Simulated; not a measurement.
## ThSO: doping and the phonons

Does heavy doping soften ThSO?

Calculated with an electronic-structure code; DFT PBEsol, scalar-relativistic, plane waves, PAW.

### 1. Starting point

It takes space group P4/nmm (No. 129, tetragonal). The conventional cell has a = 3.963 Å, b = 3.963 Å, c = 6.746 Å, α = 90.00°, β = 90.00°, γ = 90.00°. Th has 4 O at 2.40 Å and 6 S at 2.99 to 3.73 Å nearest. Nearest to S lie 6 Th at 2.99 to 3.73 Å. O has 4 Th at 2.40 Å nearest. Farther neighbours and most contacts between anions are not listed.

### 2. The cell as tabulated

The cell keeps its given size, so that the results do not carry the functional's error in volume. The ions relax in it.

Input file input.yaml:

```yaml
crystal:
  lattice:
    - [3.963, 0.0, 0.0]
    - [0.0, 3.963, 0.0]
    - [0.0, 0.0, 6.746]
  atoms:
    - { symbol: Th, position: [0.0, 0.5, 0.2] }
    - { symbol: Th, position: [0.5, 0.0, 0.8] }
    - { symbol: S, position: [0.0, 0.5, 0.647] }
    - { symbol: S, position: [0.5, 0.0, 0.353] }
    - { symbol: O, position: [0.0, 0.0, 0.0] }
    - { symbol: O, position: [0.5, 0.5, 0.0] }
kpoints:
  mp_grid: { grid: [8, 8, 4] }
hamiltonian:
  xc: pbesol
scf:
  occupations: { method: gaussian, width: 0.02 }
output:
  forces: true
  stress: true
  eigenvalues: true
  populations: true
relax:
  adjacent_minimum: "off"
  f_tol: 0.001
  max_steps: 60
```

Started as:

```
> dft run input.yaml --threads 4 --pin off --max-ram 9216MiB --backend cpu --events-out ev --progress --plain --runs-dir out
```

Numbers of over 12 decimals in the logs are rounded to 6 here.

The log of the run:

```text
Warning: output.stress: scf.convergence.dr2_threshold = 1e-9 eV (the default of a walk held to its f_tol) is looser than the 6e-10 eV advised for a printed stress (1e-10 eV for each atom of the cell: 6). What an SCF threshold leaves in a stress goes as its square root, and in the free energy as the threshold itself, and one threshold admits the most on a small cell: [figures from the program's tests cut] Every solve  [...]
Th: projections on atomic orbitals take those of the free atom [Xe 4f14 5d10] 5f0 6s2 6p6 6d2 7s2, of charge +0.00 (hamiltonian.pseudopotentials.projection_atoms); the dataset's partial waves leave at most 9.8e-5 of an orbital's norm unspanned inside its sphere
Engine: dft, x86_64-unknown-linux-gnu
Pseudopotentials: kind: paw
Pseudopotential: Th, paw, valence charge 12, recommended cutoff 420 eV (normal), Th.paw
Pseudopotential: S, paw, valence charge 6, recommended cutoff 420 eV (normal), S.paw
Pseudopotential: O, paw, valence charge 6, recommended cutoff 420 eV (normal), O.paw
Functional definition: PBEsol
  exchange = pbesol_x
  correlation = pbesol_c
Crystal: 6 atoms, lattice volume = 105.948 Å³
Basis set: ecut = 420 eV, 2079 PW (Γ), exchange–correlation on 54×54×96 points (8 copies of the dense FFT grid, shifted against one another)
Bands: 30, of which v1, the nominal top of the filled ones, is band 24 counted from 1 (23 counted from 0)
Symmetry: 16 space group operations
Space group: P4/nmm (ITA 129), of the structure as read, at distance tolerance 4.7e-5 Å
k-points: 45 of 256
Non-local potential: Th, projectors of the file, l = 0: 3, l = 1: 2, l = 2: 2, l = 3: 3
Non-local potential: S, projectors of the file, l = 0: 2, l = 1: 2, l = 2: 2
Non-local potential: O, projectors of the file, l = 0: 2, l = 1: 2, l = 2: 1
PAW form: soft (Blöchl's): semilocal exchange-correlation on the pseudo side does not see the compensation charge
PAW frozen core: Th, regenerated for the run's functional, and the local potential with it (the file was generated under x = pbe(κ = 0.804, μ = 0.219515), c = pbe(β = 0.066725))
PAW frozen core: S, regenerated for the run's functional, and the local potential with it (the file was generated under x = pbe(κ = 0.804, μ = 0.219515), c = pbe(β = 0.066725))
PAW frozen core: O, regenerated for the run's functional, and the local potential with it (the file was generated under x = pbe(κ = 0.804, μ = 0.219515), c = pbe(β = 0.066725))
PAW one-centre angular grid: Th, 590 points (default); XC on 64 Gauss nodes
PAW one-centre angular grid: S, 110 points (default); XC on 64 Gauss nodes
PAW one-centre angular grid: O, 110 points (default); XC on 64 Gauss nodes
Initial density: superposition of atomic densities (neutral atoms: chi_scale 0, normalization atom), corrected by the library's trained network
Initial wavefunctions: pseudopotential atomic-orbital guess
Functional: x = pbesol(κ = 0.804, μ = 0.123457), c = pbesol(β = 0.046)
SCF iter   1: F=—  HF=-29017.265290 eV  |F-HF|=—  |Δ(HF+E_count)|=         —  Δρ=1.17e-2  dr2=1.31e-1  ethr=1.77e-3  ⟨swp⟩=6.2  Hψ=6323  notcnv=0
preconditioner: auto → Resta (q_TF=auto, 2.391 Å⁻¹)  ε∞=5.2  [insulator: Δε(μ)=0.737 eV  Ē_g=11.741 eV  σ=0.020 eV  W_gap=1.00  n_scr=20 (ndim 8)  ℏωp=23.9 eV  f_vac=0.000  D(μ)=0.00/eV (n_scr^D=0)  ε∞_Penn≈5.2]
SCF iter   2: F=—  HF=-29017.242843 eV  |F-HF|=—  |Δ(HF+E_count)|=   2.24e-2  Δρ=4.21e-3  dr2=1.54e-2  ethr=2.74e-4  ⟨swp⟩=3.1  Hψ=3121  notcnv=0  defer=62
SCF iter   3: F=—  HF=-29017.241627 eV  |F-HF|=—  |Δ(HF+E_count)|=   1.22e-3  Δρ=1.89e-3  dr2=2.24e-3  ethr=3.21e-5  ⟨swp⟩=2.3  Hψ=2085  notcnv=0  defer=62
SCF iter   4: F=—  HF=-29017.242226 eV  |F-HF|=—  |Δ(HF+E_count)|=   5.99e-4  Δρ=6.61e-4  dr2=3.16e-4  ethr=4.67e-6  ⟨swp⟩=3.1  Hψ=2534  notcnv=0  defer=62
SCF iter   5: F=—  HF=-29017.242330 eV  |F-HF|=—  |Δ(HF+E_count)|=   1.04e-4  Δρ=1.04e-4  dr2=9.74e-6  ethr=6.59e-7  ⟨swp⟩=2.0  Hψ=1918  notcnv=0  defer=62
SCF iter   6: F=—  HF=-29017.242336 eV  |F-HF|=—  |Δ(HF+E_count)|=   5.64e-6  Δρ=1.25e-5  dr2=1.95e-7  ethr=2.03e-8  ⟨swp⟩=2.6  Hψ=2392  notcnv=0  defer=62
SCF iter   7: F=-29017.242336 eV  HF=-29017.242336 eV  |F-HF|=1.87e-9  |Δ(HF+E_count)|=   9.17e-8  Δρ=2.40e-6  dr2=7.67e-9  ethr=2.08e-10  ⟨swp⟩=11.5  Hψ=6309  notcnv=0
SCF 1 converged in 7 iterations: F = -29017.242336 eV  dr2 = 7.67e-9
  greatest PAW one-centre occupation: 0.980 electrons in one spin orbital (limit 2), on the Th atom at site 1 (counted from 0), in its partial waves of l = 0
relax step   1: F+E_penalty+E_count = -29017.24233613 eV  Δ(F+E_penalty+E_count) = +0.000e0 eV  max|allowed force component| = 4.706e-1 eV/Å  Δτ_max = 0.0000 Å  (7 SCF iters, dr2 threshold 1.00e-7 eV, accepted)
Initial density: handed on by an earlier stage of this run
Initial wavefunctions: those handed on with the density
iter 1 solved again at ethr=9.96e-5 eV; its pass at ethr=3.10e-3 eV (dr2=4.78e-2 eV) is discarded
SCF iter   1: F=—  HF=-29017.140004 eV  |F-HF|=—  |Δ(HF+E_count)|=         —  Δρ=6.73e-3  dr2=4.85e-2  ethr=9.96e-5  ⟨swp⟩=2.4  Hψ=5757  notcnv=0  defer=65
preconditioner: auto → Resta (q_TF=auto, 2.391 Å⁻¹)  ε∞=5.1  [insulator: Δε(μ)=0.842 eV  Ē_g=11.880 eV  σ=0.020 eV  W_gap=1.00  n_scr=20 (ndim 8)  ℏωp=23.9 eV  f_vac=0.000  D(μ)=0.00/eV (n_scr^D=0)  ε∞_Penn≈5.1]
SCF iter   2: F=—  HF=-29017.131121 eV  |F-HF|=—  |Δ(HF+E_count)|=   8.88e-3  Δρ=3.80e-3  dr2=1.52e-2  ethr=9.96e-5  ⟨swp⟩=2.2  Hψ=1555  notcnv=0  defer=65
SCF iter   3: F=—  HF=-29017.127935 eV  |F-HF|=—  |Δ(HF+E_count)|=   3.19e-3  Δρ=1.12e-3  dr2=1.17e-3  ethr=3.17e-5  ⟨swp⟩=3.5  Hψ=2304  notcnv=0  defer=65
SCF iter   4: F=—  HF=-29017.127710 eV  |F-HF|=—  |Δ(HF+E_count)|=   2.25e-4  Δρ=3.41e-4  dr2=9.66e-5  ethr=2.44e-6  ⟨swp⟩=2.0  Hψ=2301  notcnv=0  defer=66
SCF iter   5: F=-29017.127706 eV  HF=-29017.127707 eV  |F-HF|=7.87e-7  |Δ(HF+E_count)|=   3.29e-6  Δρ=9.74e-5  dr2=1.00e-5  ethr=2.88e-8  ⟨swp⟩=12.7  Hψ=7497  notcnv=0
SCF 2 converged in 5 iterations: F = -29017.127706 eV  dr2 = 1.00e-5
relax step   2: F+E_penalty+E_count = -29017.12770605 eV  Δ(F+E_penalty+E_count) = +1.146e-1 eV  max|allowed force component| = 1.043e0 eV/Å  Δτ_max = 0.1677 Å  (5 SCF iters, dr2 threshold 1.38e-5 eV, rejected (line search))
SCF iter   1: F=—  HF=-29017.275470 eV  |F-HF|=—  |Δ(HF+E_count)|=         —  Δρ=4.72e-3  dr2=2.04e-2  ethr=4.42e-4  ⟨swp⟩=5.7  Hψ=4106  notcnv=0  defer=63
preconditioner: auto → Resta (q_TF=auto, 2.391 Å⁻¹)  ε∞=5.1  [insulator: Δε(μ)=0.994 eV  Ē_g=11.873 eV  σ=0.020 eV  W_gap=1.00  n_scr=20 (ndim 8)  ℏωp=23.9 eV  f_vac=0.000  D(μ)=0.00/eV (n_scr^D=0)  ε∞_Penn≈5.1]
SCF iter   2: F=—  HF=-29017.272052 eV  |F-HF|=—  |Δ(HF+E_count)|=   3.42e-3  Δρ=2.61e-3  dr2=6.38e-3  ethr=4.25e-5  ⟨swp⟩=2.8  Hψ=2317  notcnv=0  defer=64
SCF iter   3: F=—  HF=-29017.271038 eV  |F-HF|=—  |Δ(HF+E_count)|=   1.01e-3  Δρ=1.11e-3  dr2=1.10e-3  ethr=1.33e-5  ⟨swp⟩=2.6  Hψ=2056  notcnv=0  defer=64
SCF iter   4: F=—  HF=-29017.270819 eV  |F-HF|=—  |Δ(HF+E_count)|=   2.19e-4  Δρ=2.45e-4  dr2=4.72e-5  ethr=2.30e-6  ⟨swp⟩=2.0  Hψ=2231  notcnv=0  defer=64
SCF iter   5: F=—  HF=-29017.270777 eV  |F-HF|=—  |Δ(HF+E_count)|=   4.23e-5  Δρ=6.56e-5  dr2=3.20e-6  ethr=9.83e-8  ⟨swp⟩=2.0  Hψ=1773  notcnv=0  defer=64
SCF iter   6: F=—  HF=-29017.270778 eV  |F-HF|=—  |Δ(HF+E_count)|=   1.19e-6  Δρ=1.30e-5  dr2=1.66e-7  ethr=6.67e-9  ⟨swp⟩=2.9  Hψ=2388  notcnv=0  defer=64
SCF iter   7: F=-29017.270778 eV  HF=-29017.270778 eV  |F-HF|=3.27e-10  |Δ(HF+E_count)|=   5.06e-8  Δρ=2.03e-6  dr2=6.53e-9  ethr=2.08e-10  ⟨swp⟩=11.8  Hψ=6455  notcnv=0
SCF 3 converged in 7 iterations: F = -29017.270778 eV  dr2 = 6.53e-9
relax step   3: F+E_penalty+E_count = -29017.27077797 eV  Δ(F+E_penalty+E_count) = -2.844e-2 eV  max|allowed force component| = 1.869e-2 eV/Å  Δτ_max = 0.0583 Å  (7 SCF iters, dr2 threshold 1.00e-7 eV, accepted)
[...]
relax step   4: F+E_penalty+E_count = -29017.27081364 eV  Δ(F+E_penalty+E_count) = -3.566e-5 eV  max|allowed force component| = 2.578e-3 eV/Å  Δτ_max = 0.0017 Å  (4 SCF iters, dr2 threshold 2.18e-8 eV, accepted)
SCF iter   1: F=—  HF=-29017.270854 eV  |F-HF|=—  |Δ(HF+E_count)|=         —  Δρ=1.62e-5  dr2=3.88e-7  ethr=7.81e-10  ⟨swp⟩=3.5  Hψ=3771  notcnv=0
preconditioner: auto → Resta (q_TF=auto, 2.391 Å⁻¹)  ε∞=5.1  [insulator: Δε(μ)=0.983 eV  Ē_g=11.850 eV  σ=0.020 eV  W_gap=1.00  n_scr=20 (ndim 8)  ℏωp=23.9 eV  f_vac=0.000  D(μ)=0.00/eV (n_scr^D=0)  ε∞_Penn≈5.1]
SCF iter   2: F=—  HF=-29017.270814 eV  |F-HF|=—  |Δ(HF+E_count)|=   3.97e-5  Δρ=7.25e-6  dr2=4.76e-8  ethr=7.81e-10  ⟨swp⟩=2.0  Hψ=2204  notcnv=0
SCF iter   3: F=—  HF=-29017.270814 eV  |F-HF|=—  |Δ(HF+E_count)|=   7.15e-9  Δρ=3.88e-6  dr2=1.26e-8  ethr=9.91e-11  ⟨swp⟩=2.0  Hψ=2105  notcnv=0
SCF iter   4: F=-29017.270814 eV  HF=-29017.270814 eV  |F-HF|=2.91e-11  |Δ(HF+E_count)|=   1.51e-9  Δρ=9.32e-7  dr2=8.14e-10  ethr=2.08e-12  ⟨swp⟩=5.0  Hψ=6227  notcnv=0
SCF 5 converged in 4 iterations: F = -29017.270814 eV  dr2 = 8.14e-10
relax step   5: F+E_penalty+E_count = -29017.27081393 eV  Δ(F+E_penalty+E_count) = -2.920e-7 eV  max|allowed force component| = 7.103e-4 eV/Å  Δτ_max = 0.0001 Å  (4 SCF iters, accepted)
SCF converged after 4 iterations
Free energy (F): -29017.270814 eV
Harris-Foulkes:  -29017.270814 eV  (|F-HF|=2.91e-11)
Internal energy: -29017.270814 eV  (E = F + TS)
E sigma→0 (E₀):  -29017.270814 eV
Fermi energy:    12.750924 eV
--- Per-component energies (eV) ---
  E_band       = 50.948593
  E_kinetic    = 1020.672860
  E_local      = -1735.952554  (includes V_loc(G=0)·N_el)
  E_nonlocal   = 471.391358
  E_hartree    = 597.330122
  E_xc         = -1115.362061
  E_vxc        = -724.198371  (∫ρ·V_xc dr)
  E_paw        = -25219.776295  (= ΣΔE_a)
  E_vpaw       = -175.629210  (= ΣTr[D̂ρ^β])
  E_aug_tail   = 0.004861  (compensation charges beyond the density's cutoff)
  E_ewald      = -3036.048237
  E_core_change = 0.469132  (= ΣΔE_core)
  E_smearing   = -0.000000  (= −TS)
  E_closure    = 0.000000  (closes the sum)
  Σ components = -29017.270814   (vs F -29017.270814, Δ=0.00e0)
--- Forces (eV/Å), atoms counted from 1 ---
  atom   1  Th     0.00000000     0.00000000    -0.00071035
  atom   2  Th     0.00000000     0.00000000     0.00071035
  atom   3  S      0.00000000     0.00000000     0.00013503
  atom   4  S      0.00000000     0.00000000    -0.00013503
  atom   5  O      0.00000000     0.00000000     0.00000000
  atom   6  O      0.00000000     0.00000000     0.00000000
  max |Σ_I F_I| component: 2.71e-20 eV/Å
--- Stress (GPa, compression-positive) ---
       -3.003329       0.000000       0.000000
        0.000000      -3.003329       0.000000
        0.000000       0.000000      -2.831704
  P = ⅓ Tr σ = -2.9461 GPa (-29.461 kbar)
--- Band table (eV; the first three rows and the last of 45) ---
  k-point 0: bands = [... 20 lower, 10.3778, 12.2371, 12.2595, 12.2595, 13.2421, 14.6651, 15.2484, 15.4777, ... 2 higher]
  k-point 1: bands = [... 20 lower, 10.6284, 11.7078, 12.0423, 12.0423, 13.4506, 14.4648, 15.2666, 15.5468, ... 2 higher]
  k-point 2: bands = [... 20 lower, 10.9599, 10.9789, 11.7271, 11.7271, 13.9119, 14.0092, 15.2915, 15.5503, ... 2 higher]
  k-point 44: bands = [... 20 lower, 11.1608, 11.1608, 11.2724, 11.2724, 15.3089, 15.3089, 15.4039, 15.4039, ... 2 higher]
--- Relaxed structure (5 steps of the walk, 4 accepted, 0 SCFs on fresh bases) ---
  F+E_penalty+E_count = -29017.27081393 eV   max|allowed force component| = 7.103e-4 eV/Å
  atoms:
    - { symbol: Th, position: [0, 0.5, 0.199094] }
    - { symbol: Th, position: [0.5, 0, 0.800906] }
    - { symbol: S, position: [0, 0.5, 0.638596] }
    - { symbol: S, position: [0.5, 0, 0.361404] }
    - { symbol: O, position: [0, 0, 0] }
    - { symbol: O, position: [0.5, 0.5, 0] }
--- Löwdin populations: 6 sites ---
  site symbol       q [e]
     0     Th     11.2180
     1     Th     11.2180
     2      S      6.2658
     3      S      6.2658
     4      O      6.4484
     5      O      6.4484
  spilling = 0.002825 (of n_electrons = 48.000000)
```

Elapsed: 9.6 s, on 4 threads of AMD EPYC 7B13 (Zen 3), shared host; peak memory 0.58 GiB.

The steps of the relaxation:

| step | energy less that of the first step (eV) | largest force component (eV/Å) |
| --- | --- | --- |
| 1 | 0.0000 | 0.4706 |
| 2 | 0.1146 | 1.0433 |
| 3 | -0.0284 | 0.0187 |
| 4 | -0.0285 | 0.0026 |
| 5 | -0.0285 | 0.0007 |

Relaxation step 2 was tried and not accepted.

Forces are held to the 16 operations that the run works with; a distortion that breaks them can't arise in this run.

The atoms that moved most (Å):

| atom | dx | dy | dz | length |
| --- | --- | --- | --- | --- |
| S4 | 0.000 | 0.000 | 0.057 | 0.057 |
| S3 | 0.000 | 0.000 | -0.057 | 0.057 |
| Th2 | 0.000 | 0.000 | 0.006 | 0.006 |
| Th1 | 0.000 | 0.000 | -0.006 | 0.006 |

Final coordinates:

```xyz
6
Lattice="3.9630 0.0000 0.0000 0.0000 3.9630 0.0000 0.0000 0.0000 6.7460" Properties=species:S:1:pos:R:3 pbc="T T T"
Th    0.0000    1.9815    1.3431
Th    1.9815    0.0000    5.4029
S     0.0000    1.9815    4.3080
S     1.9815    0.0000    2.4380
O     0.0000    0.0000    0.0000
O     1.9815    1.9815    0.0000
```

This step gave:

```
free energy                         : -29017.2708 eV
pressure                            : -2.946 GPa
energy per atom                     : -4836.2118 eV
volume per atom                     : 17.66 Å³/atom
VBM k                               : 0, 0, 0
CBM k                               : 0, 0, 0
gap on the ground-state mesh        : 0.9826 eV
direct gap on the ground-state mesh : 0.9826 eV
```

The relaxation ends 4.7 meV an atom lower, with a largest force component of 7.1e-4 eV/Å.

### 3. Self-consistent run, charge -0.24 e/cell

A self-consistent run at this geometry gives its density, potential and energy.

Input file input.yaml:

```yaml
crystal:
  lattice:
    - [3.963, 0.0, 0.0]
    - [0.0, 3.963, 0.0]
    - [0.0, 0.0, 6.746]
  atoms:
    - { symbol: Th, position: [0.0, 0.5, 0.1990942316] }
    - { symbol: Th, position: [0.5, 0.0, 0.8009057684] }
    - { symbol: S, position: [0.0, 0.5, 0.6385959792] }
    - { symbol: S, position: [0.5, 0.0, 0.3614040208] }
    - { symbol: O, position: [0.0, 0.0, 0.0] }
    - { symbol: O, position: [0.5, 0.5, 0.0] }
total_charge: -0.24
kpoints:
  mp_grid: { grid: [8, 8, 6] }
hamiltonian:
  xc: pbesol
scf:
  occupations: { method: fermi_dirac, width: 0.026 }
  n_extra_bands: 12
output:
  forces: true
  stress: true
  eigenvalues: true
  populations: true
```

The log of the run:

```text
[...]
Crystal: 6 atoms, lattice volume = 105.948 Å³
Basis set: ecut = 420 eV, 2079 PW (Γ), exchange–correlation on 54×54×96 points (8 copies of the dense FFT grid, shifted against one another)
Bands: 37, of which v1, the nominal top of the filled ones, is band 24 counted from 1 (23 counted from 0)
Symmetry: 16 space group operations
[...]
k-points: 60 of 384
[...]
SCF iter   1: F=—  HF=-29014.063958 eV  |F-HF|=—  |Δ(HF+E_count)|=         —  Δρ=2.19e-2  dr2=5.75e-1  ethr=1.77e-3  ⟨swp⟩=6.5  Hψ=9703  notcnv=0  defer=2
[...]
SCF iter   8: F=-29013.947853 eV  HF=-29013.947853 eV  |F-HF|=2.18e-9  |Δ(HF+E_count)|=   6.38e-8  Δρ=3.13e-6  dr2=1.40e-8  ethr=2.07e-10  ⟨swp⟩=11.2  Hψ=11234  notcnv=0
SCF 1 converged in 8 iterations: F = -29013.947853 eV  dr2 = 1.40e-8
[...]
SCF converged after 8 iterations
Free energy (F): -29013.947853 eV
[...]
Internal energy: -29013.946624 eV  (E = F + TS)
E sigma→0 (E₀):  -29013.947238 eV
Entropy (-TS):   -0.001229 eV (-0.205 meV/atom)
Fermi energy:    14.210597 eV
[...]
--- Forces (eV/Å), atoms counted from 1 ---
  atom   1  Th     0.00000000     0.00000000     0.36004995
  atom   2  Th     0.00000000     0.00000000    -0.36004995
  atom   3  S      0.00000000     0.00000000     0.04605018
  atom   4  S      0.00000000     0.00000000    -0.04605018
  atom   5  O      0.00000000     0.00000000    -0.00000000
  atom   6  O      0.00000000     0.00000000     0.00000000
  max |Σ_I F_I| component: 6.94e-18 eV/Å
--- Stress (GPa, compression-positive) ---
       -5.265589       0.000000       0.000000
        0.000000      -5.265589       0.000000
        0.000000       0.000000      -3.952506
  P = ⅓ Tr σ = -4.8279 GPa (-48.279 kbar)
--- Band table (eV; the first three rows and the last of 60) ---
  k-point 0: bands = [... 20 lower, 10.3652, 12.1976, 12.2429, 12.2429, 13.2520, 14.7033, 15.2700, 15.5192, ... 9 higher]
  k-point 1: bands = [... 20 lower, 10.4836, 11.9364, 12.1420, 12.1420, 13.3484, 14.6096, 15.2769, 15.5496, ... 9 higher]
  k-point 2: bands = [... 20 lower, 10.7527, 11.3614, 11.8942, 11.8942, 13.6125, 14.3490, 15.2931, 15.5791, ... 9 higher]
  k-point 59: bands = [... 20 lower, 11.1174, 11.1174, 11.2603, 11.2603, 15.3486, 15.3486, 15.4326, 15.4326, ... 9 higher]
--- Löwdin populations: 6 sites ---
  site symbol       q [e]
     0     Th     11.3077
     1     Th     11.3077
     2      S      6.2759
     3      S      6.2759
     4      O      6.4602
     5      O      6.4602
  spilling = 0.003159 (of n_electrons = 48.240000)
```

The job ended after 3.9 s (4 threads; peak memory 0.61 GiB; 13 s of CPU time).

The column dr2 measures how far the density is from self-consistency, as an energy; F and HF (Harris–Foulkes) agree once it is small.

This step gave:

```yaml
free_energy: -29013.9479 eV
energy_at_zero_smearing: -29013.9472 eV
smearing_term_ts: 0.001229 eV
energy_per_atom: -4835.6579 eV
```

Force by atom:

| atom | x (eV/Å) | y (eV/Å) | z (eV/Å) | size |
| --- | --- | --- | --- | --- |
| Th1 | 0.000 | 0.000 | 0.360 | 0.360 |
| Th2 | 0.000 | 0.000 | -0.360 | 0.360 |
| S3 | 0.000 | 0.000 | 0.046 | 0.046 |
| S4 | 0.000 | 0.000 | -0.046 | 0.046 |
| O5 | 0.000 | 0.000 | 0.000 | 0.000 |
| O6 | 0.000 | 0.000 | 0.000 | 0.000 |

Forces of up to 0.36 eV/Å remain, so this geometry is not at rest at this level.

[end of part 1 of 2]

[Launcher and loader lines and one remark on files are left out of these logs.]

[Logs are printed without paths, hosts, clocks, repeated set-up lines and the standing remarks that a program may print on its own settings, such as how far it seeks lower states.]

[Hosts, paths, dates, database ids (printed as entryN), source tags and the programs' standing remarks are cut or masked in the printed files.]
